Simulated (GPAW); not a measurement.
# Se K ELNES/XANES of TiSe2 (P-3m1) from DFT, part 2 of 3

Aim: the near-edge shape at the Se K edge of TiSe2 (P-3m1), and what the core hole does to it.

GPAW 26.7.0; X-ray absorption from dipole matrix elements to empty bands, plane-wave PAW LDA.

So far. Step 2 (The field without a hole): The mesh shows no gap, so the system is treated as a metal and the core electron is put at the Fermi level (neutral cell). Step 3 (Spectrum without a core hole, Se atom 1): Main maxima below 30 eV (height): 2.8 eV (1.46), 11.0 eV (1.38), 22.4 eV (0.89) and 27.4 eV (0.92). A K edge sees empty p states; the first features are Se p mixed into the empty d states of the Ti neighbours, and the broad ones above probably into the cations' higher empty bands.

## 5. Spectrum with XCH, Se atom 1

The holes are 6.0 Å apart. In GPAW the data set carries the hole's charge, so charge=0 means a charged cell and charge=-1 a neutral one. The excited electron is kept in the cell, where it fills the lowest empty states and screens the hole. After the field has converged, empty bands are computed with the density fixed and the dipole matrix elements are summed.

xas.py

```python
import numpy as np
from ase import Atoms
from ase.parallel import parprint, paropen
from gpaw import GPAW, PW, FermiDirac, Mixer, MixerDif, setup_paths
from gpaw.test import gen
setup_paths.insert(0, '.')
gen('Se', name='fch1s', xcname='LDA', corehole=(1, 0, 1), write_xml=True)
from gpaw.mpi import world
world.barrier()

atoms = Atoms('Se6Ti3',
    cell=[[0, 0, -6.004],
     [5.304, -3.06226583, 0],
     [-5.304, -3.06226583, 0]],
    scaled_positions=[[0.2552, 0, 0.66666667],
     [0.2552, 0.66666667, 0],
     [0.2552, 0.33333333, 0.33333333],
     [0.7448, 0.66666667, 0.66666667],
     [0.7448, 0.33333333, 0],
     [0.7448, 0, 0.33333333],
     [0, 0, 0],
     [0, 0.66666667, 0.33333333],
     [0, 0.33333333, 0.66666667]],
    pbc=True)
atoms.calc = calc = GPAW(legacy_gpaw=True, mode=PW(430, force_complex_dtype=True), xc='LDA', setups={0: 'fch1s'},
    kpts={'size': (4, 5, 5), 'gamma': True}, occupations=FermiDirac(0.1),
    charge=-1, mixer=Mixer(0.1, 5, 50), maxiter=150,
    convergence={'density': 0.0001, 'eigenstates': 1e-6}, txt='scf.txt')
energy = atoms.get_potential_energy() + calc.get_reference_energy()
ef = calc.get_fermi_level()
out = dict(energy=energy, fermi=ef, forces=atoms.get_forces().tolist())
parprint(f'all-electron energy {energy:.4f} eV, Fermi level {ef:.4f} eV')
ev = np.array([[calc.get_eigenvalues(k, s) for k in range(len(calc.get_ibz_k_points()))] for s in range(calc.get_number_of_spins())])
out['homo'], out['lumo'], out['counts'] = ev[ev < ef].max(), ev[ev > ef].min(), sorted(set((ev < ef).sum((0, 2)).tolist()))
out['filled'] = (ev[:, 0] < ef).sum(1).tolist()

from ase.units import Ha
from gpaw.xas import dipole_matrix_elements
nb = int(calc.get_number_of_electrons() / 2) + 134
top, nb = nb, nb + 8 + nb // 12
nscf = calc.fixed_density(kpts={'size': (5, 5, 5), 'gamma': True}, nbands=nb,
    convergence={'bands': top, 'eigenstates': 5e-3}, maxiter=60, txt='nscf.txt')
cell = atoms.cell.array
ops = [cell.T @ U.T @ np.linalg.inv(cell.T) for U in nscf.wfs.kd.symmetry.op_scc]
E = np.arange(-6, 34, 0.1)
fwhm = np.interp(E, [4, 25], [2.33, 3.5])
Y, X, zero, highest = 0, 0, 1e9, 1e9
for spin in range(nscf.get_number_of_spins()):
    wfs = nscf.wfs
    mine = wfs.bd.get_slice()  # this rank's bands
    A = dipole_matrix_elements(wfs.setups[0])
    eps = np.zeros((wfs.kd.nibzkpts, nb))
    d = np.zeros((3, A.shape[1], wfs.kd.nibzkpts, nb), complex)
    for kpt in wfs.kpt_u:
        if kpt.s == spin and 0 in kpt.P_ani:
            eps[kpt.k, mine] = kpt.eps_n * Ha
            d[:, :, kpt.k, mine] = (kpt.weight * wfs.nspins / 2) ** 0.5 * np.inner(A, kpt.P_ani[0])
    world.sum(eps)
    world.sum(d)
    T = np.einsum('amkn,bmkn->abkn', d, d.conj()).real
    T = sum(np.einsum('ai,ijkn,bj->abkn', R, T, R) for R in ops) / len(ops)
    empty = eps > ef
    zero, highest = min(zero, eps[empty].min()), min(highest, eps[:, top - 1].min())
    lines = [(eps, T, empty)] if spin == 0 else lines + [(eps, T, empty)]
for eps, T, empty in lines:
    f = np.einsum('aakn->akn', T).reshape(3, -1)
    x = eps.ravel() - zero
    w = np.interp(x, E, fwhm) / 2.35482
    g = np.exp(-0.5 * ((E[:, None] - x) / w) ** 2) / (w * (2 * np.pi) ** 0.5)
    Y = Y + (f * empty.ravel()) @ g.T
    X = X + (f * ~empty.ravel()) @ g.T
out.update(E=E.round(2).tolist(), xas=Y.tolist(), xes=X.tolist(), zero=zero, valid=highest - zero, nk=len(eps), nb=nb)
for i in range(0, len(E), 10):
    parprint(f'{E[i]:7.2f}', *(f'{v:10.3e}' for v in Y[:, i]))
import json
with paropen('out.json', 'w') as f:
    json.dump(out, f)
```

Launch:

```
OMP_NUM_THREADS=1 mpirun -n 4 gpaw python xas.py
```

Numbers of over 12 decimals in the logs are rounded to 6 here.

Log:

```text
Input parameters:
  charge: -1
  convergence: {density: 0.0001,
                eigenstates: 1e-06}
  kpts: {gamma: True,
         size: (4, 5, 5)}
  maxiter: 150
  mixer: {backend: pulay,
          beta: 0.1,
          method: separate,
          nmaxold: 5,
          weight: 50}
  mode: {ecut: 430.0,
         force_complex_dtype: True,
         name: pw}
  occupations: {fixmagmom: False,
                name: fermi-dirac,
                width: 0.1}
  setups: {0: fch1s}

Initialize ...

[... PAW data sets ...]

Reference energy: -452943.706470  # eV

Spin-paired calculation

[... convergence settings ...]
Symmetries present (total): 1
  [... symmetry matrices ...]

100 k-points: 4 x 5 x 5 Monkhorst-Pack grid + [1/8,0.000000,0.000000]
51 k-points in the irreducible part of the Brillouin zone
       k-points in crystal coordinates                weights
   0:     0.00000000    0.00000000    0.00000000          1/100
   1:     0.00000000    0.00000000    0.20000000          2/100
   2:     0.00000000    0.00000000    0.40000000          2/100
   3:     0.00000000    0.20000000   -0.40000000          2/100
   4:     0.00000000    0.20000000   -0.20000000          2/100
   5:     0.00000000    0.20000000    0.00000000          2/100
   6:     0.00000000    0.20000000    0.20000000          2/100
   7:     0.00000000    0.20000000    0.40000000          2/100
   8:     0.00000000    0.40000000   -0.40000000          2/100
   9:     0.00000000    0.40000000   -0.20000000          2/100
          ...
  50:     0.50000000    0.40000000    0.40000000          2/100

Wave functions: Plane wave expansion
  Cutoff energy: 430.000 eV
  Number of coefficients (min, max): 3908, 3972
  Pulay-stress correction: 0.000000 eV/Ang^3 (de/decut=0.000000)
  Using FFTW library
  Wavefunction extrapolation:
    Improved wavefunction reuse through dual PAW basis

Occupation numbers: Fermi-Dirac:
  width: 0.1000  # eV

Eigensolver
   Davidson(niter=2)

Densities:
  Coarse grid: 30*30*30 grid
  Fine grid: 60*60*60 grid
  Total Charge: 0.000000

Density mixing:
  Method: separate
  Backend: pulay
  Linear mixing parameter: 0.1
  old densities: 5
  Width of damping distribution: 1.1
  Damping of long wavelength oscillations: 50

[... Hamiltonian set-up ...]
Number of atoms: 9
Number of atomic orbitals: 63
Number of bands in calculation: 48
Number of valence electrons: 73
Bands to converge: occupied

... initialized

Initializing position-dependent things.

Density initialized from atomic densities
Creating initial wave functions:
  48 bands from LCAO basis set

                  Ti
            Ti       Ti

        Se       Se       Se

             Se       Se
                Se

Atomic positions and initial magnetic moments

Positions:
   0 Se    -3.536000   -2.041511   -1.532221    ( 0.0000,  0.0000,  0.0000)
   1 Se     3.536000   -2.041511   -1.532221    ( 0.0000,  0.0000,  0.0000)
   2 Se     0.000000   -2.041511   -1.532221    ( 0.0000,  0.0000,  0.0000)
   3 Se    -0.000000   -4.083021   -4.471779    ( 0.0000,  0.0000,  0.0000)
   4 Se     1.768000   -1.020755   -4.471779    ( 0.0000,  0.0000,  0.0000)
   5 Se    -1.768000   -1.020755   -4.471779    ( 0.0000,  0.0000,  0.0000)
   6 Ti     0.000000    0.000000    0.000000    ( 0.0000,  0.0000,  0.0000)
   7 Ti     1.768000   -3.062266    0.000000    ( 0.0000,  0.0000,  0.0000)
   8 Ti    -1.768000   -3.062266    0.000000    ( 0.0000,  0.0000,  0.0000)

Unit cell:
           periodic     x           y           z      points  spacing
  1. axis:    yes    0.000000    0.000000   -6.004000    30     0.2001
  2. axis:    yes    5.304000   -3.062266    0.000000    30     0.1768
  3. axis:    yes   -5.304000   -3.062266    0.000000    30     0.1768

  Lengths:   6.004000   6.124532   6.124532
  Angles:  120.000000  90.000000  90.000000

Effective grid spacing dv^(1/3) = 0.1933

iter:   1   -71.014124
iter:   2   -69.844250   -1.33  -1.22
iter:   3   -68.593402   -1.15  -1.27
iter:   4   -68.418840   -1.84  -1.42
iter:   5   -68.355219   -1.76  -1.56
iter:   6   -68.329026   -2.52  -1.76
iter:   7   -68.335312c  -2.59  -2.17
iter:   8   -68.320110c  -3.01  -2.42
iter:   9   -68.319722c  -3.95  -2.78
iter:  10   -68.319203c  -4.56  -2.86
iter:  11   -68.319410c  -4.41  -3.03
iter:  12   -68.319048c  -4.87  -3.24
iter:  13   -68.319090c  -5.57  -3.51
iter:  14   -68.319146c  -5.86  -3.62
iter:  15   -68.319087c  -6.26c -3.71
iter:  16   -68.319119c  -6.99c -3.98
iter:  17   -68.319123c  -7.19c -4.19c

Converged after 17 iterations.

Dipole moment: (-0.129843, -0.074967, 0.249185) |e|*Ang

Energy contributions relative to reference atoms: (reference = -452943.706470)

Kinetic:        +83.888205
Potential:      -89.389355
External:        +0.000000
XC:             -62.448553
Entropy (-ST):   -0.156328
Local:           -0.291255
SIC:             +0.000000
--------------------------
Free energy:    -68.397287
Extrapolated:   -68.319123

Showing only first 2 kpts
 Kpt  Band  Eigenvalues  Occupancy
  0    34      6.25353    1.20631
  0    35      6.25354    1.20630
  0    36      6.57149    0.11894
  0    37      6.57160    0.11882

  1    34      5.57041    1.99858
  1    35      5.95287    1.93697
  1    36      6.65683    0.05246
[...]
Fermi level: 6.29540

No gap
No difference between direct/indirect transitions

Forces in eV/Ang:
  0 Se    0.00000    0.00001   -0.58041
  1 Se   -0.00001   -0.00002    0.18149
  2 Se    0.00001   -0.00002    0.18149
  3 Se   -0.07662    0.04426   -0.39616
  4 Se    0.00000   -0.08846   -0.39615
  5 Se    0.07662    0.04426   -0.39616
  6 Ti   -0.76812   -0.44349    0.46840
  7 Ti   -0.00000    0.88694    0.46844
  8 Ti    0.76812   -0.44349    0.46840
Scalar-relativistic atomic LDA calculation for Se (Selenium, Z=34)
Core hole in 1s state (1s occupation: 1.0)
600 radial gridpoints.
|------------------------------------------------|
|------------------------------------------------|
[... the atom generator's iteration count ...]

Energy contributions:
-------------------------
Kinetic:    +1992.176532
XC:           -74.936171
Potential:  -3877.301897
-------------------------
Total:      -1960.061536

state      eigenvalue         ekin         rmax
-----------------------------------------------
1s^1.0 :  -473.814066   594.491378        0.029
2s^2.0 :   -62.777713   119.273514        0.162
2p^6.0 :   -56.419235   117.661311        0.128
3s^2.0 :    -8.945456    28.579454        0.490
3p^6.0 :    -6.765340    26.386029        0.482
3d^10.0:    -2.900021    21.587394        0.429
4s^2.0 :    -1.105925     4.504829        1.414
4p^4.0 :    -0.649487     3.202895        1.619
-----------------------------------------------
(units: Bohr and Hartree)

Generating PAW setup
Kinetic energy of the core from tauc = 1992.701230
Cutoffs:
rc(s)=1.600
rc(p)=1.900
rc(d)=1.600
rc(vbar)=1.440
rc(comp)=1.600
rc(nct)=1.900

Kinetic energy of the core states: 1970.355293
Charge: 1.0
Core electrons: 27.0
Valence electrons: 6.0
Pseudo-core charge: 0.688517
Shape function alpha=3.906
Pseudo-electron charge 7.123653
state    eigenvalue         norm
--------------------------------
4s(2) :    -1.105925     1.147115
*s    :    -0.105925
4p(4) :    -0.649487     1.035227
*p    :     0.350513
*d    :     0.000000
--------------------------------

Diagonalizing with gridspacing h=0.050

state   all-electron     PAW
-------------------------------
4s:      -1.105925    -1.106630
4p:      -0.649487    -0.650084
*d:                   -0.134651
*f:                   -0.017877
-------------------------------
all-electron energy -453012.0256 eV, Fermi level 6.2954 eV
[...]
31.00  8.931e-08  8.931e-08  1.029e-07
  32.00  9.381e-08  9.382e-08  1.045e-07
  33.00  9.740e-08  9.740e-08  1.029e-07
```

The job ended after 2.2 min (4 MPI ranks of AMD EPYC 9R14 (Zen 4), shared host; peak memory 0.61 GiB).

The Se K spectrum, Se atom 1, excited-electron core hole (neutral cell) (energy from the lowest empty level; intensity scaled to a mean of 1 over the first 20 eV; polarised curves are means over the symmetry-equivalent atoms):

| E (eV) | isotropic | ε ⊥ c | ε ∥ c |
| --- | --- | --- | --- |
| -2.0 | 0.02 | 0.02 | 0.02 |
| -1.4 | 0.07 | 0.07 | 0.06 |
| -0.8 | 0.20 | 0.21 | 0.16 |
| -0.2 | 0.42 | 0.46 | 0.34 |
| 0.4 | 0.70 | 0.78 | 0.55 |
| 1.0 | 0.95 | 1.04 | 0.77 |
| 1.6 | 1.14 | 1.22 | 0.99 |
| 2.2 | 1.26 | 1.30 | 1.18 |
| 2.8 | 1.20 | 1.20 | 1.21 |
| 3.4 | 0.93 | 0.90 | 1.00 |
| 4.0 | 0.58 | 0.53 | 0.68 |
| 4.6 | 0.36 | 0.31 | 0.47 |
| 5.2 | 0.36 | 0.30 | 0.48 |
| 5.8 | 0.52 | 0.44 | 0.66 |
| 6.4 | 0.74 | 0.67 | 0.90 |
| 7.0 | 0.98 | 0.91 | 1.12 |
| 7.6 | 1.19 | 1.15 | 1.29 |
| 8.2 | 1.36 | 1.35 | 1.39 |
| 8.8 | 1.47 | 1.49 | 1.42 |
| 9.4 | 1.51 | 1.56 | 1.41 |
| 10.0 | 1.51 | 1.57 | 1.39 |
| 10.6 | 1.47 | 1.52 | 1.37 |
| 11.2 | 1.39 | 1.42 | 1.31 |
| 11.8 | 1.27 | 1.31 | 1.20 |
| 12.4 | 1.17 | 1.21 | 1.07 |
| 13.0 | 1.08 | 1.14 | 0.97 |
| 13.6 | 1.03 | 1.08 | 0.93 |
| 14.2 | 0.99 | 1.02 | 0.92 |
| 14.8 | 0.95 | 0.96 | 0.94 |
| 15.4 | 0.92 | 0.90 | 0.96 |
| 16.0 | 0.88 | 0.84 | 0.96 |
| 16.6 | 0.85 | 0.81 | 0.93 |
| 17.2 | 0.82 | 0.79 | 0.89 |
| 17.8 | 0.82 | 0.80 | 0.85 |
| 18.4 | 0.83 | 0.83 | 0.83 |
| 19.0 | 0.86 | 0.87 | 0.84 |
| 19.6 | 0.90 | 0.92 | 0.86 |
| 20.2 | 0.93 | 0.94 | 0.90 |
| 20.8 | 0.94 | 0.95 | 0.93 |
| 21.4 | 0.94 | 0.94 | 0.94 |
| 22.0 | 0.94 | 0.93 | 0.95 |
| 22.6 | 0.93 | 0.93 | 0.94 |
| 23.2 | 0.94 | 0.94 | 0.93 |
| 23.8 | 0.94 | 0.95 | 0.93 |
| 24.4 | 0.95 | 0.96 | 0.94 |
| 25.0 | 0.96 | 0.97 | 0.96 |
| 25.6 | 0.98 | 0.98 | 0.98 |
| 26.2 | 0.99 | 0.99 | 1.00 |
| 26.8 | 1.00 | 1.00 | 1.02 |
| 27.4 | 1.02 | 1.00 | 1.04 |
| 28.0 | 1.03 | 1.01 | 1.06 |
| 28.6 | 1.04 | 1.01 | 1.09 |
| 29.2 | 1.05 | 1.01 | 1.12 |
| 29.8 | 1.06 | 1.01 | 1.16 |
| 30.4 | 1.08 | 1.03 | 1.19 |
| 31.0 | 1.11 | 1.05 | 1.22 |
| 31.6 | 1.13 | 1.09 | 1.23 |

Main maxima below 30 eV (height): 2.4 eV (1.26) and 9.6 eV (1.52). 

## 6. Reference energy of the cell

The cell and mesh change for the next run, so it gets a reference energy of its own.

scf.py

```python
import numpy as np
from ase import Atoms
from ase.parallel import parprint, paropen
from gpaw import GPAW, PW, FermiDirac, Mixer, MixerDif, setup_paths
from gpaw.test import gen
setup_paths.insert(0, '.')
gen('Se', name='nch1s', xcname='LDA', corehole=(1, 0, 0), write_xml=True)
from gpaw.mpi import world
world.barrier()

atoms = Atoms('Se2Ti',
    cell=[[3.536, 0, 0],
     [-1.768, 3.06226583, 0],
     [0, 0, 6.004]],
    scaled_positions=[[0.66666667, 0.33333333, 0.7448],
     [0.33333333, 0.66666667, 0.2552],
     [0, 0, 0]],
    pbc=True)
atoms.calc = calc = GPAW(legacy_gpaw=True, mode=PW(430, force_complex_dtype=True), xc='LDA', setups={0: 'nch1s'},
    kpts={'size': (8, 8, 4), 'gamma': True}, occupations=FermiDirac(0.1),
    charge=0, mixer=Mixer(0.1, 5, 50), maxiter=150,
    convergence={'density': 0.0001, 'eigenstates': 1e-6}, txt='scf.txt')
energy = atoms.get_potential_energy() + calc.get_reference_energy()
ef = calc.get_fermi_level()
out = dict(energy=energy, fermi=ef, forces=atoms.get_forces().tolist())
parprint(f'all-electron energy {energy:.4f} eV, Fermi level {ef:.4f} eV')
ev = np.array([[calc.get_eigenvalues(k, s) for k in range(len(calc.get_ibz_k_points()))] for s in range(calc.get_number_of_spins())])
out['homo'], out['lumo'], out['counts'] = ev[ev < ef].max(), ev[ev > ef].min(), sorted(set((ev < ef).sum((0, 2)).tolist()))
out['filled'] = (ev[:, 0] < ef).sum(1).tolist()
import json
with paropen('out.json', 'w') as f:
    json.dump(out, f)
```

Launch:

```
OMP_NUM_THREADS=1 mpirun -n 4 gpaw python scf.py
```

Log:

```text
Input parameters:
  convergence: {density: 0.0001,
                eigenstates: 1e-06}
  kpts: {gamma: True,
         size: (8, 8, 4)}
  maxiter: 150
  mixer: {backend: pulay,
          beta: 0.1,
          method: separate,
          nmaxold: 5,
          weight: 50}
  mode: {ecut: 430.0,
         force_complex_dtype: True,
         name: pw}
  occupations: {fixmagmom: False,
                name: fermi-dirac,
[...]
4s(2) :    -0.642093     1.095786
*s    :     0.357907
4p(4) :    -0.244602     1.027373
*p    :     0.755398
*d    :     0.000000
--------------------------------

Diagonalizing with gridspacing h=0.050

state   all-electron     PAW
-------------------------------
4s:      -0.642093    -0.642657
4p:      -0.244602    -0.244988
*d:                    0.040490
*f:                    0.073581
-------------------------------
all-electron energy -155227.4486 eV, Fermi level 5.9973 eV
[key lines of the parts left out:]
Converged after 13 iterations.
Dipole moment: (0.000000, -0.000000, -0.000000) |e|*Ang
Free energy:    -19.167120
Fermi level: 5.99733
```

Elapsed: 9.2 s, on 4 MPI ranks; peak memory 0.18 GiB.

(Part 2 of 3 ends here.)

[Banner, clock and machine lines of the logs are left out without a mark of their own.]

[Logs are printed without paths, hosts, clocks, repeated set-up lines and the standing remarks that a program may print on its own settings, such as how far it seeks lower states.]

[Hosts, paths, dates, database ids (printed as entryN), source tags and the programs' standing remarks are cut or masked in the printed files.]

[Lists of maxima count a maximum above −3 eV only where it reaches 4 % of the highest in the window and stands out from its surroundings by 2 % of it (1.5 % where it reaches 55 %); shoulders and weaker maxima are passed over, and of the rest the first, up to two pre-edge ones and the few strongest are named.]
